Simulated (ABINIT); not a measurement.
# PtSe2 (P-3m1): changed settings of a GW run in ABINIT

A base run on PtSe2 (P-3m1), then changed inputs.

Main program and level: ABINIT 10.8.3; PBE and many-body steps on it, plane waves.

Most raw output is cut from this account.

### 1. The starting structure

The structure is trigonal, space group P-3m1 (No. 164). Conventional cell: a = 3.717 Å, b = 3.717 Å, c = 5.820 Å, α = 90.00°, β = 90.00°, γ = 120.00°. Nearest to Pt lie 6 Se at 2.52 Å. Nearest to Se lie 3 Pt at 2.52 Å. Farther neighbours and most contacts between anions are not listed.

The cell and positions are those that the Materials Project relaxed with its own functionals (PBE, PBE+U or r2SCAN), kept fixed. Spin-orbit coupling is left out unless a step names it.

### 2. Screening, 3×3×2 mesh, 240 bands, screening to 190.5 eV

This step: ABINIT 10.8.3; RPA screening on PBE, plane waves, norm-conserving pseudopotentials.

The RPA dielectric matrix is built and inverted for each q.

Input file run.abi:

```
acell 3*1.0 Angstrom
rprim 
  3.717306547987 0.000000000003 0.000000000000
  -1.858653273996 3.219281904210 0.000000000000
  0.000000000000 0.000000000000 5.820074020000
ntypat 2
znucl 78 34
natom 3
typat 1 2 2
xred 
  0.000000000000 0.000000000000 0.000000000000
  0.666666666667 0.333333333333 0.774611840000
  0.333333333333 0.666666666667 0.225388160000
pp_dirpath "pseudos"
pseudos "Pt.upf, Se.upf"
ecut 48
ngkpt 3 3 2
nshiftk 1
shiftk 0 0 0
kptopt 1
chksymbreak 0
istwfk *1
occopt 1
irdwfk 1
optdriver 3
nband 240
ecuteps 7
inclvkb 2
awtr 1
symchi 1
indata_prefix "in"
outdata_prefix "out"
tmpdata_prefix "tmp"
```

Started as:

```bash
OMP_NUM_THREADS=1 mpirun -n 8 abinit run.abi > log
```

Elapsed: 2.7 min, on 8 MPI ranks of Arm Neoverse N1, shared host; peak memory 2.7 GiB.

This step gave:

```yaml
eps_infinity_with_local_fields_on_this_mesh_along_the_program_s_q_direction: 10.89
the_same_without_local_fields: 13.55
plasma_frequency: 36.15 eV
plane_waves_in_the_screening_matrix: 403
```

Local fields lower ε∞ by 20 %. On a Γ-centred mesh this coarse the value itself is usually too large, while a short band sum pulls it down.

### 3. Base

The self-energy is evaluated for the states that the input lists, and the levels follow from it, in one-shot runs by the linearised quasiparticle equation.

This step: G0W0 on PBE, plane waves, norm-conserving pseudopotentials.

Edit run.abi of step 2 so:

```diff
@@ -24,8 +24,19 @@
 irdwfk 1
-optdriver 3
+optdriver 4
 nband 240
+gwcalctyp 0
+ecutsigx 48
+symsigma 1
+nkptgw 3
+kptgw 
+  0.0000000000 0.0000000000 0.0000000000
+  0.3333333333 0.3333333333 0.0000000000
+  0.3333333333 0.0000000000 0.5000000000
+bdgw 
+  31 35
+  32 35
+  32 35
 ecuteps 7
-inclvkb 2
-awtr 1
-symchi 1
+irdscr 1
+ppmodel 1
 indata_prefix "in"
```

Run time: 53 s. Hardware: 8 MPI ranks; peak memory 2.1 GiB.

This step gave:

| Item | Value |
| --- | --- |
| G0W0 gap on the points computed | 1.546 eV |
| starting gap on the mesh | 0.7429 eV |
| k of the valence top | 0, 0, 0 |
| k of the conduction bottom | 0.3333, 0.3333, 0 |
| Z at the valence top | 0.799 |
| Z at the conduction bottom | 0.802 |
| least direct G0W0 gap on the computed points | 2.773 eV |

The gap on the mesh goes from 0.74 eV to 1.55 eV, a correction of +0.80 eV.

### 4. Coulomb singularity

Edit run.abi of step 3 so:

```diff
@@ -41,2 +41,3 @@
 ppmodel 1
+gw_icutcoul 0
 indata_prefix "in"
```

It took 53 s on 8 MPI ranks; peak memory 2.1 GiB; 7.1 min of CPU time.

Numbers from this step:

| Item | Value |
| --- | --- |
| G0W0 gap on the points computed | 1.473 eV |
| starting gap on the mesh | 0.7429 eV |
| k of the valence top | 0, 0, 0 |
| k of the conduction bottom | 0.3333, 0.3333, 0 |
| Z at the valence top | 0.8 |
| Z at the conduction bottom | 0.804 |
| least direct G0W0 gap on the computed points | 2.823 eV |

Against G0W0 in ABINIT (3×3×2 mesh, 240 bands, screening to 190.5 eV, Godby-Needs plasmon pole), the gap moves by −0.073 eV.

### 5. The runs together

Times are wall times on 8 MPI ranks of Arm Neoverse N1, shared host, good to a factor of about two. A run's time includes the screening step that it read.

| run | mesh | bands | screening cutoff (eV) | DFT gap (eV) | gap on the mesh (eV) | direct (eV) | ε∞ used | time |
| --- | --- | --- | --- | --- | --- | --- | --- | --- |
| base | 3×3×2 | 240 | 190.5 | 0.743 | 1.546 | 2.773 | 10.89 | 3.6 min |
| Coulomb singularity | 3×3×2 | 240 | 190.5 | 0.743 | 1.473 | 2.823 | 10.89 | 3.6 min |

### 6. Outcome

```
base                : 1.546 eV
Coulomb singularity : 1.473 eV
known limits        : not at the basis limit; no spin polarisation; d states lean on the start; no spin-orbit coupling; coarse k mesh
```

What this shows: Coulomb singularity: −0.073 eV against base (keys changed: gw_icutcoul). Bands and cutoff are finite, so the gap is not at the basis limit. The miss can reach some tenths of an eV and take either sign; the mesh is an error of its own. In the G0W0 runs levels were corrected at 3 k points alone, so a gap called «on the mesh» is the least over those, and an edge elsewhere would be missed. The 3×3×2 mesh is coarse for this cell, which bears on the long-range parts of exchange and screening. The runs have no spin polarisation. For a closed low-spin shell that is the natural state; where a d or f shell is open it is a constraint, and the gap is then not the crystal's own. With d states at the gap, one-shot GW leans hard on its start. The many-body steps are scalar-relativistic: spin-orbit coupling is not in them.

[Paths, hosts, dates, memory and timing lines, banners, echoed tables and standing remarks are left out of the program output.]

[Logs are printed without paths, hosts, clocks, repeated set-up lines and the standing remarks that a program may print on its own settings, such as how far it seeks lower states.]

[Runs of the session that timed out or met a known fault of the program may be left out.]

[Hosts, paths, dates, database ids (printed as entryN), source tags and the programs' standing remarks are cut or masked in the printed files.]

[G0W0 gaps are taken among the corrected bands and points alone; a level outside them can change the order at an edge.]

[Where the unnamed code stands beside ABINIT at settings called matched, ABINIT's density can come from a denser mesh and the files from another edition; pairs whose starting gaps differed by over 0.03 eV were left out, so agreement reads better than it is.]
